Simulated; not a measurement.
# The substitutional impurity C_Al in AlN (P6_3mc) at charge 0

One charge state (0) of a substitutional impurity in AlN (P6_3mc), run in a cell of 72 host atoms with 1 Al taken out and 1 C put in.

Method: plane-wave PAW DFT, r2SCAN; relaxation and single points of a defect supercell.

## (1) The starting structure

The cell holds 72 atoms: 35 Al, 36 N and 1 C. Cell: a = 9.320 Å, b = 9.320 Å, c = 9.956 Å, α = 90.0°, β = 90.0°, γ = 120.0°. It derives from AlN (space group P6_3mc). Nearest the centre at fractional (0.444, 0.556, 0.500): C34 at 0.00 Å, N11 at 1.89 Å, N43 at 1.89 Å, N35 at 1.89 Å, N40 at 1.90 Å, Al9 at 3.07 Å, Al13 at 3.07 Å, Al41 at 3.07 Å.

Structure file:

```xyz
72
Lattice="9.3196 0.0000 0.0000 -4.6598 8.0710 0.0000 0.0000 0.0000 9.9565" Properties=species:S:1:pos:R:3 pbc="T T T"
Al    1.5533    0.8968    2.4852
Al    0.0000    1.7936    4.9743
N     1.5533    0.8968    4.3848
N     0.0000    1.7936    1.8957
Al    1.5533    0.8968    7.4634
Al    0.0000    1.7936    9.9525
N     1.5533    0.8968    9.3631
N     0.0000    1.7936    6.8739
Al    0.0000    3.5871    2.4852
Al   -1.5533    4.4839    4.9743
N     0.0000    3.5871    4.3848
N    -1.5533    4.4839    1.8957
Al    0.0000    3.5871    7.4634
Al   -1.5533    4.4839    9.9525
N     0.0000    3.5871    9.3631
N    -1.5533    4.4839    6.8739
Al   -1.5533    6.2774    2.4852
Al   -3.1065    7.1742    4.9743
N    -1.5533    6.2774    4.3848
N    -3.1065    7.1742    1.8957
Al   -1.5533    6.2774    7.4634
Al   -3.1065    7.1742    9.9525
N    -1.5533    6.2774    9.3631
N    -3.1065    7.1742    6.8739
Al    4.6598    0.8968    2.4852
Al    3.1065    1.7936    4.9743
N     4.6598    0.8968    4.3848
N     3.1065    1.7936    1.8957
Al    4.6598    0.8968    7.4634
Al    3.1065    1.7936    9.9525
N     4.6598    0.8968    9.3631
N     3.1065    1.7936    6.8739
Al    3.1065    3.5871    2.4852
C     1.5533    4.4839    4.9743
N     3.1065    3.5871    4.3848
N     1.5533    4.4839    1.8957
Al    3.1065    3.5871    7.4634
Al    1.5533    4.4839    9.9525
N     3.1065    3.5871    9.3631
N     1.5533    4.4839    6.8739
Al    1.5533    6.2774    2.4852
Al    0.0000    7.1742    4.9743
N     1.5533    6.2774    4.3848
N     0.0000    7.1742    1.8957
Al    1.5533    6.2774    7.4634
Al    0.0000    7.1742    9.9525
N     1.5533    6.2774    9.3631
N     0.0000    7.1742    6.8739
Al    7.7663    0.8968    2.4852
Al    6.2130    1.7936    4.9743
N     7.7663    0.8968    4.3848
N     6.2130    1.7936    1.8957
Al    7.7663    0.8968    7.4634
Al    6.2130    1.7936    9.9525
N     7.7663    0.8968    9.3631
N     6.2130    1.7936    6.8739
Al    6.2130    3.5871    2.4852
Al    4.6598    4.4839    4.9743
N     6.2130    3.5871    4.3848
N     4.6598    4.4839    1.8957
Al    6.2130    3.5871    7.4634
Al    4.6598    4.4839    9.9525
N     6.2130    3.5871    9.3631
N     4.6598    4.4839    6.8739
Al    4.6598    6.2774    2.4852
Al    3.1065    7.1742    4.9743
N     4.6598    6.2774    4.3848
N     3.1065    7.1742    1.8957
Al    4.6598    6.2774    7.4634
Al    3.1065    7.1742    9.9525
N     4.6598    6.2774    9.3631
N     3.1065    7.1742    6.8739
```

Known beforehand: the electronic dielectric constant, (4.49, 4.49, 4.72), and the static one, (8.15, 8.15, 9.65), computed on the host (DFPT, PBEsol, on the r2SCAN cell), and a cell off the functional's own equilibrium shifts the ionic part.

The cell's shortest repeat is 9.3 Å.

Spin is on, and the cell's moment is fixed at 1 μB.

## (2) Relaxing the atoms, r2SCAN

Each atom starts 0.05 Å or so off its site in a random direction: a symmetric start keeps its symmetry, and would miss off-centre moves and Jahn–Teller distortions. Forces are taken at one point at (¼, ¼, ¼). The electron count is odd, so at least one spin is unpaired; this run locks the moment at 1 μB.

Contents of q0_M1.relax/input.yaml:

```yaml
crystal:
  lattice:
    - [9.31956554, 9.0e-08, 0.0]
    - [-4.65978284, 8.07098046, 0.0]
    - [0.0, 0.0, 9.95647772]
  atoms:
    - { symbol: Al, position: [0.22222222, 0.11111111, 0.24960167] }
    - { symbol: Al, position: [0.11111111, 0.22222222, 0.49960167] }
    - { symbol: "N", position: [0.22222222, 0.11111111, 0.44039833] }
    - { symbol: "N", position: [0.11111111, 0.22222222, 0.19039833] }
    - { symbol: Al, position: [0.22222222, 0.11111111, 0.74960167] }
    - { symbol: Al, position: [0.11111111, 0.22222222, 0.99960167] }
    - { symbol: "N", position: [0.22222222, 0.11111111, 0.94039833] }
    - { symbol: "N", position: [0.11111111, 0.22222222, 0.69039833] }
    - { symbol: Al, position: [0.22222222, 0.44444444, 0.24960167] }
    - { symbol: Al, position: [0.11111111, 0.55555556, 0.49960167] }
    - { symbol: "N", position: [0.22222222, 0.44444444, 0.44039833] }
    - { symbol: "N", position: [0.11111111, 0.55555556, 0.19039833] }
    - { symbol: Al, position: [0.22222222, 0.44444444, 0.74960167] }
    - { symbol: Al, position: [0.11111111, 0.55555556, 0.99960167] }
    - { symbol: "N", position: [0.22222222, 0.44444444, 0.94039833] }
    - { symbol: "N", position: [0.11111111, 0.55555556, 0.69039833] }
    - { symbol: Al, position: [0.22222222, 0.77777778, 0.24960167] }
    - { symbol: Al, position: [0.11111111, 0.88888889, 0.49960167] }
    - { symbol: "N", position: [0.22222222, 0.77777778, 0.44039833] }
    - { symbol: "N", position: [0.11111111, 0.88888889, 0.19039833] }
    - { symbol: Al, position: [0.22222222, 0.77777778, 0.74960167] }
    - { symbol: Al, position: [0.11111111, 0.88888889, 0.99960167] }
    - { symbol: "N", position: [0.22222222, 0.77777778, 0.94039833] }
    - { symbol: "N", position: [0.11111111, 0.88888889, 0.69039833] }
    - { symbol: Al, position: [0.55555556, 0.11111111, 0.24960167] }
    - { symbol: Al, position: [0.44444444, 0.22222222, 0.49960167] }
    - { symbol: "N", position: [0.55555556, 0.11111111, 0.44039833] }
    - { symbol: "N", position: [0.44444444, 0.22222222, 0.19039833] }
    - { symbol: Al, position: [0.55555556, 0.11111111, 0.74960167] }
    - { symbol: Al, position: [0.44444444, 0.22222222, 0.99960167] }
    - { symbol: "N", position: [0.55555556, 0.11111111, 0.94039833] }
    - { symbol: "N", position: [0.44444444, 0.22222222, 0.69039833] }
    - { symbol: Al, position: [0.55555556, 0.44444444, 0.24960167] }
    - { symbol: C, position: [0.44444444, 0.55555556, 0.49960167] }
    - { symbol: "N", position: [0.55555556, 0.44444444, 0.44039833] }
    - { symbol: "N", position: [0.44444444, 0.55555556, 0.19039833] }
    - { symbol: Al, position: [0.55555556, 0.44444444, 0.74960167] }
    - { symbol: Al, position: [0.44444444, 0.55555556, 0.99960167] }
    - { symbol: "N", position: [0.55555556, 0.44444444, 0.94039833] }
    - { symbol: "N", position: [0.44444444, 0.55555556, 0.69039833] }
    - { symbol: Al, position: [0.55555556, 0.77777778, 0.24960167] }
    - { symbol: Al, position: [0.44444444, 0.88888889, 0.49960167] }
    - { symbol: "N", position: [0.55555556, 0.77777778, 0.44039833] }
    - { symbol: "N", position: [0.44444444, 0.88888889, 0.19039833] }
    - { symbol: Al, position: [0.55555556, 0.77777778, 0.74960167] }
    - { symbol: Al, position: [0.44444444, 0.88888889, 0.99960167] }
    - { symbol: "N", position: [0.55555556, 0.77777778, 0.94039833] }
    - { symbol: "N", position: [0.44444444, 0.88888889, 0.69039833] }
    - { symbol: Al, position: [0.88888889, 0.11111111, 0.24960167] }
    - { symbol: Al, position: [0.77777778, 0.22222222, 0.49960167] }
    - { symbol: "N", position: [0.88888889, 0.11111111, 0.44039833] }
    - { symbol: "N", position: [0.77777778, 0.22222222, 0.19039833] }
    - { symbol: Al, position: [0.88888889, 0.11111111, 0.74960167] }
    - { symbol: Al, position: [0.77777778, 0.22222222, 0.99960167] }
    - { symbol: "N", position: [0.88888889, 0.11111111, 0.94039833] }
    - { symbol: "N", position: [0.77777778, 0.22222222, 0.69039833] }
    - { symbol: Al, position: [0.88888889, 0.44444444, 0.24960167] }
    - { symbol: Al, position: [0.77777778, 0.55555556, 0.49960167] }
    - { symbol: "N", position: [0.88888889, 0.44444444, 0.44039833] }
    - { symbol: "N", position: [0.77777778, 0.55555556, 0.19039833] }
    - { symbol: Al, position: [0.88888889, 0.44444444, 0.74960167] }
    - { symbol: Al, position: [0.77777778, 0.55555556, 0.99960167] }
    - { symbol: "N", position: [0.88888889, 0.44444444, 0.94039833] }
    - { symbol: "N", position: [0.77777778, 0.55555556, 0.69039833] }
    - { symbol: Al, position: [0.88888889, 0.77777778, 0.24960167] }
    - { symbol: Al, position: [0.77777778, 0.88888889, 0.49960167] }
    - { symbol: "N", position: [0.88888889, 0.77777778, 0.44039833] }
    - { symbol: "N", position: [0.77777778, 0.88888889, 0.19039833] }
    - { symbol: Al, position: [0.88888889, 0.77777778, 0.74960167] }
    - { symbol: Al, position: [0.77777778, 0.88888889, 0.99960167] }
    - { symbol: "N", position: [0.88888889, 0.77777778, 0.94039833] }
    - { symbol: "N", position: [0.77777778, 0.88888889, 0.69039833] }
  host:
    repeats: [3, 3, 2]
    atoms:
      - { symbol: Al, position: [0.66666667, 0.33333333, 0.49920333] }
      - { symbol: Al, position: [0.33333333, 0.66666667, 0.99920333] }
      - { symbol: "N", position: [0.66666667, 0.33333333, 0.88079667] }
      - { symbol: "N", position: [0.33333333, 0.66666667, 0.38079667] }
basis:
  ecutwfc: 500
  xc_grid: 2
hamiltonian:
  xc: r2scan
  pseudopotentials: { kind: paw, paw: { folder: soft_1 } }
kpoints:
  mp_grid: { grid: [1, 1, 1], shift: [0.25, 0.25, 0.25] }
magnetization:
  spin_polarized: true
  initial_magnetization: 1
  spin_locking: { lock_magnetization: hard }
scf:
  occupations: { method: fixed }
  max_iter: 60
output:
  forces: true
  charged_corrections:
    epsilon: [4.49, 4.49, 4.72]
    static_epsilon: [8.15, 8.15, 9.65]
    defect_position: [0.444444, 0.555556, 0.499602]
relax:
  f_tol: 0.02
  max_steps: 80
  random_displacement: { amplitude: 0.05, seed: 1908 }
checkpoint:
  write: "../q0_M1.relax.run"
  compress: false
  write_wavefunctions: true
  write_every: 100000
```

Started as:

```bash
> dft run input.yaml --threads 4 --pin off --max-ram 7536MiB --backend cpu --events-out ev --progress --plain --runs-dir out
```

Numbers of over 12 decimals in the logs are rounded to 6 here.

The log of the run:

```text
[... repeated set-up lines and file paths are left out, and long positions are rounded to six places ...]
Warning: This run holds its total moment fixed (magnetization.spin_locking.lock_magnetization: hard) and mixes its density by anderson or broyden (scf.mixing.algorithm, typed or taken by auto). [...]
Engine: dft, x86_64-unknown-linux-gnu
Pseudopotentials: kind: paw
Pseudopotential: Al, paw, valence charge 3, recommended cutoff 500 eV (meta_gga), soft_1/Al.paw
Pseudopotential: N, paw, valence charge 5, recommended cutoff 500 eV (meta_gga), soft_1/N.paw
Pseudopotential: C, paw, valence charge 4, recommended cutoff 500 eV (meta_gga), soft_1/C.paw
Functional definition: r2SCAN
  parameter k0 = 0.174
  parameter k1 = 0.065
  parameter a1 = 4.9479
  exchange = r2scan_x(k0 = k0, k1 = k1, a1 = a1)
  correlation = r2scan_c
Crystal: 72 atoms, lattice volume = 748.907 Å³
Basis set: ecut = 500 eV, 18913 PW (Γ), exchange–correlation on 144×144×150 points (8 copies of the dense FFT grid, shifted against one another)
Bands: 217, of which v1, the nominal top of the filled ones, is band 145 counted from 1 (144 counted from 0)
Symmetry: 1 space group operations
k-points: 1
Non-local potential: Al, projectors of the file, l = 0: 2, l = 1: 2, l = 2: 1
Non-local potential: N, projectors of the file, l = 0: 2, l = 1: 2, l = 2: 1
Non-local potential: C, projectors of the file, l = 0: 2, l = 1: 2, l = 2: 1
PAW form: soft (Blöchl's): semilocal exchange-correlation on the pseudo side does not see the compensation charge
PAW frozen core: Al, regenerated for the run's functional (the file was generated under x = pbe(κ = 0.804, μ = 0.219515), c = pbe(β = 0.066725))
PAW frozen core: N, regenerated for the run's functional (the file was generated under x = pbe(κ = 0.804, μ = 0.219515), c = pbe(β = 0.066725))
PAW frozen core: C, regenerated for the run's functional (the file was generated under x = pbe(κ = 0.804, μ = 0.219515), c = pbe(β = 0.066725))
PAW one-centre angular grid: Al, 302 points (default); XC on 160 Gauss nodes
PAW one-centre angular grid: N, 302 points (default); XC on 160 Gauss nodes
PAW one-centre angular grid: C, 302 points (default); XC on 219 of its mesh's 2255 points in the sphere
Initial density: superposition of atomic densities (chi_scale 0.1, normalization cell, long waves kept (reshape's long-wave potential 0.13 eV rms))
Starting moments: Σ|m| = 1 μB on 72 of 72 sites
Initial wavefunctions: pseudopotential atomic-orbital guess
Functional: x = r2scan, c = r2scan; τ floored in thin density (d = 2e-4 eV/Å³)
SCF iter   1: F=—  HF=-33162.755813 eV  |F-HF|=—  |Δ(HF+E_count)|=         —  Δρ=6.81e-2 (↑6.70e-2 ↓6.81e-2)  dr2=1.70e2  dr2_τ=4.84e0  dr2_m=1.44e-1  M=1.000 μB ∫|m|=1.010 μB  β_m=1.20  ethr=3.10e-3  ⟨swp⟩=5.0  Hψ=1368  notcnv=0  defer=132
preconditioner: auto → Resta (q_TF=auto, 2.328 Å⁻¹)  ε∞=3.3  [insulator: Δε(μ)=1.793 eV  Ē_g=15.149 eV  n_scr=156 (ndim 8)  ℏωp=23.1 eV  f_vac=0.000  ε∞_Penn≈3.3]
spin=Collinear: Resta preconditioning applied to the charge; magnetization (m = ρ↑ − ρ↓) channel mixes plain (no charge-response kernel on spin).
SCF iter   2: F=—  HF=-33129.153703 eV  |F-HF|=—  |Δ(HF+E_count)|=    3.36e1  Δρ=3.48e-2 (↑3.48e-2 ↓3.46e-2)  dr2=4.45e1  dr2_τ=3.90e-1  dr2_m=1.94e-3  M=1.000 μB ∫|m|=1.100 μB  β_m=1.20  ethr=3.10e-3  ⟨swp⟩=3.0  Hψ=754  notcnv=0  defer=140  κ⁻¹=1.0e0(r=1)
SCF iter   3: F=—  HF=-33125.055276 eV  |F-HF|=—  |Δ(HF+E_count)|=    4.10e0  Δρ=1.80e-2 (↑1.79e-2 ↓1.80e-2)  dr2=6.08e0  dr2_τ=6.03e-2  dr2_m=1.43e-3  M=1.000 μB ∫|m|=1.132 μB  β_m=1.20  ethr=3.10e-3  ⟨swp⟩=2.0  Hψ=740  notcnv=0  defer=141  κ⁻¹=5.8e-2(r=2)
SCF iter   4: F=—  HF=-33125.615967 eV  |F-HF|=—  |Δ(HF+E_count)|=   5.61e-1  Δρ=1.17e-2 (↑1.17e-2 ↓1.17e-2)  dr2=2.14e0  dr2_τ=3.02e-2  dr2_m=2.69e-4  M=1.000 μB ∫|m|=1.131 μB  β_m=1.20  ethr=2.10e-3  ⟨swp⟩=2.0  Hψ=455  notcnv=0  defer=140  κ⁻¹=8.0e-3(r=3)
SCF iter   5: F=—  HF=-33125.788218 eV  |F-HF|=—  |Δ(HF+E_count)|=   1.72e-1  Δρ=2.38e-3 (↑2.33e-3 ↓2.38e-3)  dr2=1.04e-1  dr2_τ=2.29e-3  dr2_m=3.94e-4  M=1.000 μB ∫|m|=1.129 μB  β_m=1.20  ethr=7.39e-4  ⟨swp⟩=2.5  Hψ=305  notcnv=0  defer=140  κ⁻¹=5.6e-4(r=4)
SCF iter   6: F=—  HF=-33125.802050 eV  |F-HF|=—  |Δ(HF+E_count)|=   1.38e-2  Δρ=8.67e-4 (↑8.67e-4 ↓8.39e-4)  dr2=1.16e-2  dr2_τ=1.95e-4  dr2_m=1.50e-4  M=1.000 μB ∫|m|=1.133 μB  β_m=1.20  ethr=3.59e-5  ⟨swp⟩=3.0  Hψ=490  notcnv=0  defer=141  κ⁻¹=1.1e-4(r=5)
SCF iter   7: F=—  HF=-33125.804042 eV  |F-HF|=—  |Δ(HF+E_count)|=   1.99e-3  Δρ=5.62e-4 (↑5.57e-4 ↓5.62e-4)  dr2=4.37e-3  dr2_τ=8.77e-5  dr2_m=1.45e-5  M=1.000 μB ∫|m|=1.130 μB  β_m=1.20  ethr=4.02e-6  ⟨swp⟩=3.0  Hψ=413  notcnv=0  defer=141  κ⁻¹=2.1e-5(r=6)
SCF iter   8: F=—  HF=-33125.804282 eV  |F-HF|=—  |Δ(HF+E_count)|=   2.40e-4  Δρ=1.92e-4 (↑1.88e-4 ↓1.92e-4)  dr2=6.49e-4  dr2_τ=9.91e-6  dr2_m=8.34e-6  M=1.000 μB ∫|m|=1.129 μB  β_m=1.20  ethr=1.51e-6  ⟨swp⟩=2.0  Hψ=655  notcnv=0  defer=141  κ⁻¹=4.1e-6(r=7)
SCF iter   9: F=—  HF=-33125.804481 eV  |F-HF|=—  |Δ(HF+E_count)|=   1.99e-4  Δρ=6.92e-5 (↑6.92e-5 ↓6.85e-5)  dr2=1.11e-4  dr2_τ=1.16e-6  dr2_m=5.23e-7  M=1.000 μB ∫|m|=1.129 μB  β_m=1.20  ethr=2.25e-7  ⟨swp⟩=2.5  Hψ=552  notcnv=0  defer=141  κ⁻¹=9.6e-7(r=8)
[...]
relax step   9: F+E_penalty+E_count = -33129.52577518 eV  Δ(F+E_penalty+E_count) = -1.069e-1 eV  max|allowed force component| = 4.480e-1 eV/Å  Δτ_max = 0.1569 Å  (8 SCF iters, dr2 threshold 1.00e-4 eV, accepted)
relax step  10: F+E_penalty+E_count = -33129.54472323 eV  Δ(F+E_penalty+E_count) = -1.895e-2 eV  max|allowed force component| = 2.757e-1 eV/Å  Δτ_max = 0.0287 Å  (5 SCF iters, dr2 threshold 3.85e-5 eV, accepted)
relax step  11: F+E_penalty+E_count = -33129.54996484 eV  Δ(F+E_penalty+E_count) = -5.242e-3 eV  max|allowed force component| = 6.470e-2 eV/Å  Δτ_max = 0.0159 Å  (7 SCF iters, dr2 threshold 1.46e-5 eV, accepted)
relax step  12: F+E_penalty+E_count = -33129.55168151 eV  Δ(F+E_penalty+E_count) = -1.717e-3 eV  max|allowed force component| = 3.482e-2 eV/Å  Δτ_max = 0.0097 Å  (8 SCF iters, accepted)
[...]
relax step  13: F+E_penalty+E_count = -33129.55197309 eV  Δ(F+E_penalty+E_count) = -2.916e-4 eV  max|allowed force component| = 1.102e-2 eV/Å  Δτ_max = 0.0030 Å  (7 SCF iters, accepted)
NSCF: frozen V_eff on 1 k-points
the band table was solved once a step of the walk had ended and its energy, with any forces and stress, was formed, with the checks that follow a solve (2381 applications of the Hamiltonian). They found nothing against the state; [...]
iter 1 solved again at ethr=6.24e-12 eV; its pass at ethr=3.10e-3 eV (dr2=1.80e-8 eV) is discarded
SCF iter   1: F=—  HF=-33129.551973 eV  |F-HF|=—  |Δ(HF+E_count)|=         —  Δρ=1.05e-6 (↑9.72e-7 ↓1.05e-6)  dr2=1.81e-8  dr2_τ=2.50e-10  dr2_m=3.52e-10  M=1.000 μB ∫|m|=1.184 μB  β_m=1.20  ethr=6.24e-12  ⟨swp⟩=1.0  Hψ=1208  notcnv=0
SCF iter   2: F=-33129.551973 eV  HF=-33129.551973 eV  |F-HF|=4.77e-9  |Δ(HF+E_count)|=   5.03e-9  Δρ=7.31e-7 (↑7.27e-7 ↓7.31e-7)  dr2=9.78e-9  dr2_τ=9.63e-11  dr2_m=1.94e-11  M=1.000 μB ∫|m|=1.184 μB  ethr=6.24e-12  ⟨swp⟩=3.0  Hψ=838  notcnv=0
SCF 14 converged in 2 iterations: F = -33129.551973 eV  dr2 = 9.78e-9
NSCF: frozen V_eff on 1 k-points
the band table was solved once a step of the walk had ended and its energy, with any forces and stress, was formed, with the checks that follow a solve (1573 applications of the Hamiltonian). They found nothing against the state; [...]
SCF converged after 2 iterations
Stability not checked: this state was not tested for a lower state beside it, because the mixer in use, unlike msr1, does not test its closes by its own steps (another_mixer; see scf.mixing.algorithm and scf.lower_state_search)
Magnetization: 1.0000 μB (145.0000 up, 144.0000 down)
Absolute magnetization: 1.1878 μB (∫|ρ↑−ρ↓|, with the PAW one-centre terms)
Spin contamination: 0.0089 ħ² per cell (⟨S²⟩ above its minimum at these occupations)
Per-site moments (μB) at R_I (Å): [(-3.0556205558549366e-5, 0.778214), (0.00213592, 0.771726), (0.00372323, 0.771726), [... 69 left out ...]
Free energy (F): -33129.551973 eV
Harris-Foulkes:  -33129.551973 eV  (|F-HF|=4.77e-9)
Internal energy: -33129.551973 eV  (E = F + TS)
E sigma→0 (E₀):  -33129.551973 eV
Fermi energy:    9.587018 (↑ 9.587018, ↓ 7.750395) eV
--- Per-component energies (eV) ---
  E_band       = 371.983572
  E_kinetic    = 5723.939210
  E_local      = -7794.604288  (includes V_loc(G=0)·N_el)
  E_nonlocal   = 1581.019869
  E_hartree    = 2893.220928
  E_xc         = -3470.200702
  E_vxc        = -4266.071681  (∫ρ·V_xc dr)
  E_paw        = -21403.120287  (= ΣΔE_a)
  E_vpaw       = -887.156541  (= ΣTr[D̂ρ^β])
  E_aug_tail   = 0.000398  (compensation charges beyond the density's cutoff)
  E_vtau       = 228.414537  (kinetic-family band-sum trace: ∫τ·v_τ [+ j·A + Jᵃ·Aᵃ] dr)
  E_ewald      = -10656.614211
  E_core_change = -3.192890  (= ΣΔE_core)
  E_smearing   = -0.000000  (= −TS)
  E_closure    = 0.000000  (closes the sum)
  Σ components = -33129.551973   (vs F -33129.551973, Δ=0.00e0)
--- Forces (eV/Å), atoms counted from 1 ---
  atom   1  Al    -0.00090314     0.00030565    -0.00042567
  atom   2  Al    -0.00256817     0.00466268    -0.00359786
  [... 6 atoms left out ...]
  atom   9  Al    -0.00148290    -0.00059220     0.00490100
  [... 1 atom left out ...]
  atom  11  N      0.00525426    -0.00802834    -0.00323482
  [... 1 atom left out ...]
  atom  13  Al    -0.00072690    -0.00265096    -0.00354592
  [... 20 atoms left out ...]
  atom  34  C     -0.01012399     0.01098589     0.00731782
  atom  35  N      0.00079097    -0.00146375    -0.00106168
  [... 1 atom left out ...]
  atom  37  Al     0.00382698    -0.00328797     0.00249898
  [... 2 atoms left out ...]
  atom  40  N     -0.00245309    -0.00116995    -0.00819290
  atom  41  Al    -0.00003925     0.00087979     0.00037516
  [... 1 atom left out ...]
  atom  43  N      0.00572003    -0.00474961    -0.00314938
  [... 1 atom left out ...]
  atom  45  Al     0.00031440     0.00209116     0.00010485
  [... 27 atoms left out ...]
  max |Σ_I F_I| component: 4.23e-2 eV/Å
--- Band table (eV) ---
  k-point 0 ↑: bands = ["-10.9458", "-8.8012", "-8.5488", "-8.4684", [... 209 left out ...] "17.6959", "17.7887", "17.8567", "17.9977"]
  k-point 0 ↓: bands = ["-10.5955", "-8.7934", "-8.5375", "-8.4630", [... 209 left out ...] "17.7162", "17.8310", "17.8807", "18.0629"]
--- Relaxed structure (13 steps of the walk, 12 accepted, 0 SCFs on fresh bases) ---
  F+E_penalty+E_count = -33129.55197309 eV   max|allowed force component| = 1.102e-2 eV/Å
  atoms:
    - { symbol: Al, position: [0.225154, 0.112448, 0.248818] }
    - { symbol: Al, position: [0.120720, 0.226987, 0.501155] }
    [... 6 atoms left out ...]
    - { symbol: Al, position: [0.232515, 0.449960, 0.253226] }
    [... 1 atom left out ...]
    - { symbol: N, position: [0.251915, 0.469243, 0.451882] }
    [... 1 atom left out ...]
    - { symbol: Al, position: [0.218570, 0.446330, 0.747041] }
    [... 20 atoms left out ...]
    - { symbol: C, position: [0.412193, 0.588535, 0.519321] }
    - { symbol: N, position: [0.570089, 0.430628, 0.434884] }
    [... 1 atom left out ...]
    - { symbol: Al, position: [0.553755, 0.446988, 0.732229] }
    [... 2 atoms left out ...]
    - { symbol: N, position: [0.436486, 0.564255, 0.663503] }
    - { symbol: Al, position: [0.550776, 0.768216, 0.253252] }
    [... 1 atom left out ...]
    - { symbol: N, position: [0.531524, 0.748799, 0.451877] }
    [... 1 atom left out ...]
    - { symbol: Al, position: [0.554433, 0.782182, 0.747017] }
    [... 27 atoms left out ...]
```

Wall time 3.7 min (4 threads of Intel Xeon Platinum 8375C at 2.90GHz (Ice Lake), shared host); peak memory 2.7 GiB.

(Part 1 of 2 ends here.)

[Logs are printed without paths, hosts, clocks, repeated set-up lines and the standing remarks that a program may print on its own settings, such as how far it seeks lower states.]

[Hosts, paths, dates, database ids (printed as entryN), source tags and the programs' standing remarks are cut or masked in the printed files.]

[A defect's name tells the site on which it was built; relaxed atoms can leave that site.]

[For some hosts the program warned that the k-mesh of the response run may be too coarse for force constants and the static dielectric constant; such warnings are not shown here.]
